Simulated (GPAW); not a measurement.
**NaAsF6 (R-3): the Na K absorption edge**

What does one-electron theory with a core hole give for the Na K edge of NaAsF6 (R-3)?

Program: GPAW 26.7.0. Level of theory: X-ray absorption from dipole matrix elements to empty bands, plane-wave PAW LDA. Results are calculated unless marked as measured.

## 1. The structure

It takes space group R-3 (No. 148, trigonal). The conventional cell has a = 5.097 Å, b = 5.097 Å, c = 14.122 Å, α = 90.00°, β = 90.00°, γ = 120.00°. Nearest to As lie 6 F at 1.74 Å. Nearest to Na lie 6 F at 2.28 Å. Nearest to F lie 1 As at 1.74 Å and 1 Na at 2.28 Å. Farther neighbours and most contacts between anions are not listed.

## 2. The field without a hole

A plain self-consistent run shows whether there is a gap, which decides the set-up of the core-hole run.

The input, scf.py:

```python
import numpy as np
from ase import Atoms
from ase.parallel import parprint, paropen
from gpaw import GPAW, PW, FermiDirac, Mixer, MixerDif, setup_paths
from gpaw.test import gen
setup_paths.insert(0, '.')
gen('Na', name='nch1s', xcname='LDA', corehole=(1, 0, 0), write_xml=True)
from gpaw.mpi import world
world.barrier()

atoms = Atoms('AsNaF6',
    cell=[[2.54831703, 1.47127152, 4.70729457],
     [-2.54831703, 1.47127152, 4.70729457],
     [0, -2.94254304, 4.70729457]],
    scaled_positions=[[0, 0, 0],
     [0.5, 0.5, 0.5],
     [0.34813051, 0.79001228, 0.07607174],
     [0.07607174, 0.34813051, 0.79001228],
     [0.79001228, 0.07607174, 0.34813051],
     [0.65186949, 0.20998772, 0.92392826],
     [0.92392826, 0.65186949, 0.20998772],
     [0.20998772, 0.92392826, 0.65186949]],
    pbc=True)
atoms.calc = calc = GPAW(legacy_gpaw=True, mode=PW(500, force_complex_dtype=True), xc='LDA', setups={1: 'nch1s'},
    kpts={'size': (6, 6, 6), 'gamma': True}, occupations=FermiDirac(0.05),
    charge=0, mixer=Mixer(0.1, 5, 50), maxiter=150,
    convergence={'density': 0.0001, 'eigenstates': 1e-6}, txt='scf.txt')
energy = atoms.get_potential_energy() + calc.get_reference_energy()
ef = calc.get_fermi_level()
out = dict(energy=energy, fermi=ef, forces=atoms.get_forces().tolist())
parprint(f'all-electron energy {energy:.4f} eV, Fermi level {ef:.4f} eV')
ev = np.array([[calc.get_eigenvalues(k, s) for k in range(len(calc.get_ibz_k_points()))] for s in range(calc.get_number_of_spins())])
out['homo'], out['lumo'], out['counts'] = ev[ev < ef].max(), ev[ev > ef].min(), sorted(set((ev < ef).sum((0, 2)).tolist()))
out['filled'] = (ev[:, 0] < ef).sum(1).tolist()
import json
with paropen('out.json', 'w') as f:
    json.dump(out, f)
```

Run with:

```sh
> OMP_NUM_THREADS=1 mpirun -n 4 gpaw python scf.py
```

Numbers of over 12 decimals in the logs are rounded to 6 here.

The program printed:

```text
Input parameters:
  convergence: {density: 0.0001,
                eigenstates: 1e-06}
  kpts: {gamma: True,
         size: (6, 6, 6)}
  maxiter: 150
  mixer: {backend: pulay,
          beta: 0.1,
          method: separate,
          nmaxold: 5,
          weight: 50}
  mode: {ecut: 500.0,
         force_complex_dtype: True,
         name: pw}
  occupations: {fixmagmom: False,
                name: fermi-dirac,
                width: 0.05}
  setups: {1: nch1s}

Initialize ...

[... PAW data sets ...]

Reference energy: -82012.369121  # eV

Spin-paired calculation

[... convergence settings ...]
Symmetries present (total): 2
  [... symmetry matrices ...]

216 k-points: 6 x 6 x 6 Monkhorst-Pack grid + [1/12,1/12,1/12]
112 k-points in the irreducible part of the Brillouin zone
       k-points in crystal coordinates                weights
   0:     0.00000000    0.00000000    0.00000000          1/216
   1:     0.00000000    0.00000000    0.16666667          2/216
   2:     0.00000000    0.00000000    0.33333333          2/216
   3:     0.00000000    0.00000000    0.50000000          1/216
   4:     0.00000000    0.16666667   -0.33333333          2/216
   5:     0.00000000    0.16666667   -0.16666667          2/216
   6:     0.00000000    0.16666667    0.00000000          2/216
   7:     0.00000000    0.16666667    0.16666667          2/216
   8:     0.00000000    0.16666667    0.33333333          2/216
   9:     0.00000000    0.16666667    0.50000000          2/216
          ...
 111:     0.50000000    0.50000000    0.50000000          1/216

Wave functions: Plane wave expansion
  Cutoff energy: 500.000 eV
  Number of coefficients (min, max): 2672, 2711
  Pulay-stress correction: 0.000000 eV/Ang^3 (de/decut=0.000000)
  Using FFTW library
  Wavefunction extrapolation:
    Improved wavefunction reuse through dual PAW basis

Occupation numbers: Fermi-Dirac:
  width: 0.0500  # eV

Eigensolver
   Davidson(niter=2)

Densities:
  Coarse grid: 30*30*30 grid
  Fine grid: 60*60*60 grid
  Total Charge: 0.000000

Density mixing:
  Method: separate
  Backend: pulay
  Linear mixing parameter: 0.1
  old densities: 5
  Width of damping distribution: 1.1
  Damping of long wavelength oscillations: 50

[... Hamiltonian set-up ...]
Number of atoms: 8
Number of atomic orbitals: 35
Number of bands in calculation: 35
Number of valence electrons: 54
Bands to converge: occupied

... initialized

Initializing position-dependent things.

Density initialized from atomic densities
Creating initial wave functions:
  35 bands from LCAO basis set

                F
        F
               F
           F Na
                  F
          F

             As

Atomic positions and initial magnetic moments

Positions:
   0 As     0.000000    0.000000    0.000000    ( 0.0000,  0.0000,  0.0000)
   1 Na     0.000000    0.000000    7.060942    ( 0.0000,  0.0000,  0.0000)
   2 F     -1.126055    1.450673    5.715665    ( 0.0000,  0.0000,  0.0000)
   3 F     -0.693292   -1.700528    5.715665    ( 0.0000,  0.0000,  0.0000)
   4 F      1.819347    0.249856    5.715665    ( 0.0000,  0.0000,  0.0000)
   5 F      1.126055   -1.450673    8.406218    ( 0.0000,  0.0000,  0.0000)
   6 F      0.693292    1.700528    8.406218    ( 0.0000,  0.0000,  0.0000)
   7 F     -1.819347   -0.249856    8.406218    ( 0.0000,  0.0000,  0.0000)

Unit cell:
           periodic     x           y           z      points  spacing
  1. axis:    yes    2.548317    1.471272    4.707295    30     0.1404
  2. axis:    yes   -2.548317    1.471272    4.707295    30     0.1404
  3. axis:    yes    0.000000   -2.942543    4.707295    30     0.1404

  Lengths:   5.551323   5.551323   5.551323
  Angles:   54.651237  54.651237  54.651237

Effective grid spacing dv^(1/3) = 0.1577

iter:   1   -42.401564
iter:   2   -40.774477   -1.45  -1.10
iter:   3   -38.885890   -0.84  -1.20
iter:   4   -38.842037   -2.47  -1.55
iter:   5   -38.786131   -2.21  -1.93
iter:   6   -38.791692   -2.99  -2.70
iter:   7   -38.783624c  -3.17  -2.48
iter:   8   -38.783873c  -4.25  -3.16
iter:   9   -38.783473c  -4.29  -3.14
iter:  10   -38.783464c  -6.84c -3.91
iter:  11   -38.783464c  -6.50c -4.25c

Converged after 11 iterations.

Dipole moment: (-0.000000, -0.000000, 0.000000) |e|*Ang

Energy contributions relative to reference atoms: (reference = -82012.369121)

Kinetic:        +49.949844
Potential:      -45.441850
External:        +0.000000
XC:             -44.749203
Entropy (-ST):   +0.000000
Local:           +1.457745
SIC:             +0.000000
--------------------------
Free energy:    -38.783464
Extrapolated:   -38.783464

Showing only first 2 kpts
 Kpt  Band  Eigenvalues  Occupancy
  0    25     -2.55346    2.00000
  0    26     -2.55346    2.00000
  0    27      2.98813    0.00000
  0    28      7.71153    0.00000

  1    25     -2.55125    2.00000
  1    26     -2.52871    2.00000
  1    27      3.21757    0.00000
  1    28      7.64082    0.00000

Fermi level: -0.40788

Gap: 5.466 eV
Transition (v -> c):
  (s=0, k=95, n=26, [0.50, 0.00, 0.50]) -> (s=0, k=0, n=27, [0.00, 0.00, 0.00])
Direct/indirect transitions are different
Direct gap: 5.542 eV
Transition at: (s=0, k=0, n=26, [0.00, 0.00, 0.00])

Forces in eV/Ang:
  0 As    0.00000    0.00000    0.00000
  1 Na    0.00000    0.00000    0.00000
  2 F     0.19514   -0.01930    0.14851
  3 F    -0.08086    0.17865    0.14851
  4 F    -0.11428   -0.15935    0.14851
  5 F    -0.19514    0.01930   -0.14851
  6 F     0.08086   -0.17865   -0.14851
  7 F     0.11428    0.15935   -0.14851
Scalar-relativistic atomic LDA calculation for Na (Sodium, Z=11)
Core hole in 1s state (1s occupation: 2.0)
450 radial gridpoints.
|------------------------------------------------|
|------------------------------------------------|
[... the atom generator's iteration count ...]

Energy contributions:
-------------------------
Kinetic:     +161.500230
XC:           -13.538620
Potential:   -309.611169
-------------------------
Total:       -161.649559

state      eigenvalue         ekin         rmax
-----------------------------------------------
1s^2.0 :   -37.779015    55.931653        0.093
2s^2.0 :    -2.070044     6.803056        0.609
2p^6.0 :    -1.059325     5.944816        0.540
3s^1.0 :    -0.103607     0.361914        3.239
3p^0.0 :    -0.028429     0.162927        4.946
-----------------------------------------------
(units: Bohr and Hartree)

Generating PAW setup
Kinetic energy of the core from tauc = 125.663498
Cutoffs:
rc(s)=2.270
rc(p)=2.300
rc(d)=2.340
rc(vbar)=2.330
rc(comp)=2.230
rc(nct)=2.340

Kinetic energy of the core states: 125.469417
Charge: 0.0
Core electrons: 4.0
Valence electrons: 7.0
Pseudo-core charge: 0.145027
Shape function alpha=2.011
Pseudo-electron charge 1.893155
state    eigenvalue         norm
--------------------------------
3s(1) :    -0.103607     0.998378
*s    :     0.896393
2p(6) :    -1.059325     0.124958
3p(0) :    -0.028429     0.994890
*d    :     0.000000
--------------------------------

Diagonalizing with gridspacing h=0.050

state   all-electron     PAW
-------------------------------
3s:      -0.103607    -0.103618
2p:      -1.059325    -1.059594
*d:                    0.024976
*f:                    0.060628
-------------------------------
all-electron energy -82051.1526 eV, Fermi level -0.4079 eV
```

The job ended after 38 s (4 MPI ranks of Intel Xeon Platinum 8488C (Sapphire Rapids), shared host; peak memory 0.28 GiB).

The mesh shows a gap of 5.47 eV, so the hole is first treated in a charged cell, without the excited electron.

## 3. Spectrum without a core hole, Na atom 2

Without a hole the spectrum is the empty density of states of the right symmetry on the absorber, weighted by matrix elements. It needs only the small cell and serves as the baseline. The data set with a hole of occupation 0 only carries the core orbital.

The absorber has 6 F at 2.28 Å (octahedral, site symmetry -3).

The input, xas.py:

```python
import numpy as np
from ase import Atoms
from ase.parallel import parprint, paropen
from gpaw import GPAW, PW, FermiDirac, Mixer, MixerDif, setup_paths
from gpaw.test import gen
setup_paths.insert(0, '.')
gen('Na', name='nch1s', xcname='LDA', corehole=(1, 0, 0), write_xml=True)
from gpaw.mpi import world
world.barrier()

atoms = Atoms('AsNaF6',
    cell=[[2.54831703, 1.47127152, 4.70729457],
     [-2.54831703, 1.47127152, 4.70729457],
     [0, -2.94254304, 4.70729457]],
    scaled_positions=[[0, 0, 0],
     [0.5, 0.5, 0.5],
     [0.34813051, 0.79001228, 0.07607174],
     [0.07607174, 0.34813051, 0.79001228],
     [0.79001228, 0.07607174, 0.34813051],
     [0.65186949, 0.20998772, 0.92392826],
     [0.92392826, 0.65186949, 0.20998772],
     [0.20998772, 0.92392826, 0.65186949]],
    pbc=True)
atoms.calc = calc = GPAW(legacy_gpaw=True, mode=PW(500, force_complex_dtype=True), xc='LDA', setups={1: 'nch1s'},
    kpts={'size': (6, 6, 6), 'gamma': True}, occupations=FermiDirac(0.02),
    charge=0, mixer=Mixer(0.1, 5, 50), maxiter=150,
    convergence={'density': 0.0001, 'eigenstates': 1e-6}, txt='scf.txt')
energy = atoms.get_potential_energy() + calc.get_reference_energy()
ef = calc.get_fermi_level()
out = dict(energy=energy, fermi=ef, forces=atoms.get_forces().tolist())
parprint(f'all-electron energy {energy:.4f} eV, Fermi level {ef:.4f} eV')
ev = np.array([[calc.get_eigenvalues(k, s) for k in range(len(calc.get_ibz_k_points()))] for s in range(calc.get_number_of_spins())])
out['homo'], out['lumo'], out['counts'] = ev[ev < ef].max(), ev[ev > ef].min(), sorted(set((ev < ef).sum((0, 2)).tolist()))
out['filled'] = (ev[:, 0] < ef).sum(1).tolist()

from ase.units import Ha
from gpaw.xas import dipole_matrix_elements
nb = int(calc.get_number_of_electrons() / 2) + 66
top, nb = nb, nb + 8 + nb // 12
nscf = calc.fixed_density(kpts={'size': (5, 5, 5), 'gamma': True}, nbands=nb,
    convergence={'bands': top, 'eigenstates': 5e-3}, maxiter=60, txt='nscf.txt')
cell = atoms.cell.array
ops = [cell.T @ U.T @ np.linalg.inv(cell.T) for U in nscf.wfs.kd.symmetry.op_scc]
filled = [27]  # bands filled in the ground state, by spin
E = np.arange(-25, 34, 0.1)
fwhm = np.interp(E, [4, 25], [0.9, 3.5])
Y, X, zero, highest = 0, 0, 1e9, 1e9
for spin in range(nscf.get_number_of_spins()):
    wfs = nscf.wfs
    mine = wfs.bd.get_slice()  # this rank's bands
    A = dipole_matrix_elements(wfs.setups[1])
    eps = np.zeros((wfs.kd.nibzkpts, nb))
    d = np.zeros((3, A.shape[1], wfs.kd.nibzkpts, nb), complex)
    for kpt in wfs.kpt_u:
        if kpt.s == spin and 1 in kpt.P_ani:
            eps[kpt.k, mine] = kpt.eps_n * Ha
            d[:, :, kpt.k, mine] = (kpt.weight * wfs.nspins / 2) ** 0.5 * np.inner(A, kpt.P_ani[1])
    world.sum(eps)
    world.sum(d)
    T = np.einsum('amkn,bmkn->abkn', d, d.conj()).real
    T = sum(np.einsum('ai,ijkn,bj->abkn', R, T, R) for R in ops) / len(ops)
    empty = np.ones_like(eps, bool) & (np.arange(nb) >= filled[spin])
    zero, highest = min(zero, eps[empty].min()), min(highest, eps[:, top - 1].min())
    lines = [(eps, T, empty)] if spin == 0 else lines + [(eps, T, empty)]
for eps, T, empty in lines:
    f = np.einsum('aakn->akn', T).reshape(3, -1)
    x = eps.ravel() - zero
    w = np.interp(x, E, fwhm) / 2.35482
    g = np.exp(-0.5 * ((E[:, None] - x) / w) ** 2) / (w * (2 * np.pi) ** 0.5)
    Y = Y + (f * empty.ravel()) @ g.T
    X = X + (f * ~empty.ravel()) @ g.T
out.update(E=E.round(2).tolist(), xas=Y.tolist(), xes=X.tolist(), zero=zero, valid=highest - zero, nk=len(eps), nb=nb)
for i in range(0, len(E), 10):
    parprint(f'{E[i]:7.2f}', *(f'{v:10.3e}' for v in Y[:, i]))
import json
with paropen('out.json', 'w') as f:
    json.dump(out, f)
```

Run with:

```sh
> OMP_NUM_THREADS=1 mpirun -n 4 gpaw python xas.py
```

The program printed:

```text
Input parameters:
  convergence: {density: 0.0001,
                eigenstates: 1e-06}
  kpts: {gamma: True,
         size: (6, 6, 6)}
  maxiter: 150
  mixer: {backend: pulay,
          beta: 0.1,
          method: separate,
          nmaxold: 5,
          weight: 50}
  mode: {ecut: 500.0,
         force_complex_dtype: True,
         name: pw}
  occupations: {fixmagmom: False,
                name: fermi-dirac,
[...]
*d    :     0.000000
--------------------------------

Diagonalizing with gridspacing h=0.050

state   all-electron     PAW
-------------------------------
3s:      -0.103607    -0.103618
2p:      -1.059325    -1.059594
*d:                    0.024976
*f:                    0.060628
-------------------------------
all-electron energy -82051.1526 eV, Fermi level -0.4079 eV
[...]
32.00  5.400e-06  5.400e-06  6.382e-06
  33.00  5.278e-06  5.278e-06  5.011e-06
[key lines of the parts left out:]
Converged after 11 iterations.
Dipole moment: (-0.000000, -0.000000, 0.000000) |e|*Ang
Free energy:    -38.783464
Fermi level: -0.40788
```

Run time: 82 s. Hardware: 4 MPI ranks; peak memory 0.45 GiB; 5.4 min of CPU time.

The Na K spectrum, Na atom 2, no core hole (energy from the lowest empty level; intensity scaled to a mean of 1 over the first 20 eV; polarised curves are means over the symmetry-equivalent atoms):

```
E (eV)  isotropic  ε ⊥ c  ε ∥ c
  -2.0       0.00   0.00   0.00
  -1.5       0.00   0.00   0.00
  -1.0       0.00   0.00   0.00
  -0.5       0.00   0.00   0.00
   0.0       0.03   0.03   0.03
   0.5       0.14   0.15   0.12
   1.0       0.17   0.19   0.14
   1.5       0.05   0.05   0.04
   2.0       0.00   0.00   0.00
   2.5       0.00   0.00   0.00
   3.0       0.00   0.00   0.00
   3.5       0.00   0.00   0.00
   4.0       0.02   0.03   0.00
   4.5       0.10   0.13   0.02
   5.0       0.24   0.31   0.11
   5.5       0.52   0.58   0.38
   6.0       0.88   0.89   0.85
   6.5       0.93   0.90   0.99
   7.0       0.71   0.67   0.79
   7.5       0.62   0.56   0.73
   8.0       0.78   0.68   1.00
   8.5       1.11   0.97   1.39
   9.0       1.46   1.42   1.55
   9.5       1.77   1.97   1.38
  10.0       1.87   2.25   1.12
  10.5       1.62   1.97   0.93
  11.0       1.20   1.39   0.81
  11.5       0.95   1.02   0.79
  12.0       0.96   1.00   0.87
  12.5       1.12   1.16   1.04
  13.0       1.31   1.29   1.36
  13.5       1.50   1.32   1.86
  14.0       1.65   1.27   2.42
  14.5       1.74   1.20   2.80
  15.0       1.71   1.16   2.80
  15.5       1.59   1.17   2.44
  16.0       1.46   1.22   1.94
  16.5       1.40   1.34   1.53
  17.0       1.43   1.51   1.28
  17.5       1.52   1.69   1.18
  18.0       1.61   1.84   1.16
  18.5       1.67   1.92   1.18
  19.0       1.68   1.91   1.22
  19.5       1.65   1.85   1.26
  20.0       1.58   1.73   1.27
  20.5       1.47   1.59   1.25
  21.0       1.34   1.43   1.16
  21.5       1.19   1.26   1.04
  22.0       1.02   1.09   0.89
  22.5       0.86   0.92   0.74
  23.0       0.72   0.78   0.61
  23.5       0.62   0.67   0.52
  24.0       0.54   0.58   0.46
  24.5       0.49   0.53   0.43
  25.0       0.47   0.49   0.42
  25.5       0.45   0.46   0.43
  26.0       0.45   0.45   0.46
  26.5       0.46   0.44   0.50
  27.0       0.48   0.44   0.55
  27.5       0.50   0.44   0.61
  28.0       0.53   0.45   0.67
  28.5       0.56   0.47   0.73
  29.0       0.58   0.49   0.77
  29.5       0.60   0.50   0.79
  30.0       0.60   0.51   0.79
  30.5       0.59   0.50   0.75
  31.0       0.56   0.49   0.69
  31.5       0.52   0.48   0.62
  32.0       0.49   0.46   0.55
```

Main maxima below 24 eV (height): 0.8 eV (0.19), 6.3 eV (0.96), 9.9 eV (1.88), 14.6 eV (1.74) and 18.9 eV (1.68). A K edge sees empty p states on the absorber.

The same matrix elements for filled bands give the Na K emission of Na atom 2 (ground-state approximation; energy from the lowest empty level, largest value 1):

| E (eV) | emission |
| --- | --- |
| -24.00 | 0.75 |
| -23.25 | 0.53 |
| -22.50 | 0.01 |
| -21.75 | 0.00 |
| -21.00 | 0.00 |
| -20.25 | 0.00 |
| -19.50 | 0.00 |
| -18.75 | 0.00 |
| -18.00 | 0.00 |
| -17.25 | 0.00 |
| -16.50 | 0.00 |
| -15.75 | 0.00 |
| -15.00 | 0.00 |
| -14.25 | 0.00 |
| -13.50 | 0.00 |
| -12.75 | 0.00 |
| -12.00 | 0.00 |
| -11.25 | 0.00 |
| -10.50 | 0.00 |
| -9.75 | 0.00 |
| -9.00 | 0.00 |
| -8.25 | 0.00 |
| -7.50 | 0.00 |
| -6.75 | 0.00 |
| -6.00 | 0.00 |
| -5.25 | 0.00 |
| -4.50 | 0.00 |
| -3.75 | 0.00 |
| -3.00 | 0.00 |
| -2.25 | 0.00 |
| -1.50 | 0.00 |
| -0.75 | 0.00 |
| 0.00 | 0.00 |
| 0.75 | 0.00 |
| 1.50 | 0.00 |
| 2.25 | 0.00 |
| 3.00 | 0.00 |

Emission maxima: -23.6 eV (1.00).

## 4. Cell without a hole, the energy reference

The photon energy needs a difference of total energies, so the cell and mesh of the coming hole run are first run without a hole.

This run holds the same structure in another cell (a 5.551 → 5.097 Å, b 5.551 → 5.097 Å, α 54.7 → 90.0°, β 54.7 → 117.3°, γ 54.7 → 120.0°).

scf.py: that of step 2 with these lines changed.

```diff
@@ -11,16 +11,16 @@
 atoms = Atoms('AsNaF6',
-    cell=[[2.54831703, 1.47127152, 4.70729457],
-     [-2.54831703, 1.47127152, 4.70729457],
-     [0, -2.94254304, 4.70729457]],
+    cell=[[-5.09663405, 0, 0],
+     [2.54831703, -4.41381456, 0],
+     [2.54831703, 1.47127152, 4.70729457]],
     scaled_positions=[[0, 0, 0],
-     [0.5, 0.5, 0.5],
-     [0.34813051, 0.79001228, 0.07607174],
-     [0.07607174, 0.34813051, 0.79001228],
-     [0.79001228, 0.07607174, 0.34813051],
-     [0.65186949, 0.20998772, 0.92392826],
-     [0.92392826, 0.65186949, 0.20998772],
-     [0.20998772, 0.92392826, 0.65186949]],
+     [0, 0.5, 0.5],
+     [0.86608402, 0.07607174, 0.21421453],
+     [0.13814279, 0.79001228, 0.21421453],
+     [0.42420225, 0.34813051, 0.21421453],
+     [0.13391598, 0.92392826, 0.78578547],
+     [0.86185721, 0.20998772, 0.78578547],
+     [0.57579775, 0.65186949, 0.78578547]],
     pbc=True)
 atoms.calc = calc = GPAW(legacy_gpaw=True, mode=PW(500, force_complex_dtype=True), xc='LDA', setups={1: 'nch1s'},
-    kpts={'size': (6, 6, 6), 'gamma': True}, occupations=FermiDirac(0.05),
+    kpts={'size': (5, 5, 5), 'gamma': True}, occupations=FermiDirac(0.02),
     charge=0, mixer=Mixer(0.1, 5, 50), maxiter=150,
```

Run with:

```sh
> OMP_NUM_THREADS=1 mpirun -n 4 gpaw python scf.py
```

The program printed:

```text
Input parameters:
  convergence: {density: 0.0001,
                eigenstates: 1e-06}
  kpts: {gamma: True,
         size: (5, 5, 5)}
  maxiter: 150
  mixer: {backend: pulay,
          beta: 0.1,
          method: separate,
          nmaxold: 5,
          weight: 50}
  mode: {ecut: 500.0,
         force_complex_dtype: True,
         name: pw}
  occupations: {fixmagmom: False,
                name: fermi-dirac,
[...]
3s(1) :    -0.103607     0.998378
*s    :     0.896393
2p(6) :    -1.059325     0.124958
3p(0) :    -0.028429     0.994890
*d    :     0.000000
--------------------------------

Diagonalizing with gridspacing h=0.050

state   all-electron     PAW
-------------------------------
3s:      -0.103607    -0.103618
2p:      -1.059325    -1.059594
*d:                    0.024976
*f:                    0.060628
-------------------------------
all-electron energy -82051.1522 eV, Fermi level -0.4100 eV
[key lines of the parts left out:]
Converged after 11 iterations.
Dipole moment: (0.000000, 0.000000, -0.000000) |e|*Ang
Free energy:    -38.783063
Fermi level: -0.41003
```

The job ended after 23 s (4 MPI ranks; peak memory 0.25 GiB; 91 s of CPU time).

Reference energy: -82051.152 eV with the cores included.

(Continued in part 2 of 2.)

[Banner, clock and machine lines of the logs are left out without a mark of their own.]

[Logs are printed without paths, hosts, clocks, repeated set-up lines and the standing remarks that a program may print on its own settings, such as how far it seeks lower states.]

[Hosts, paths, dates, database ids (printed as entryN), source tags and the programs' standing remarks are cut or masked in the printed files.]

[Lists of maxima count a maximum above −3 eV only where it reaches 4 % of the highest in the window and stands out from its surroundings by 2 % of it (1.5 % where it reaches 55 %); shoulders and weaker maxima are passed over, and of the rest the first, up to two pre-edge ones and the few strongest are named.]
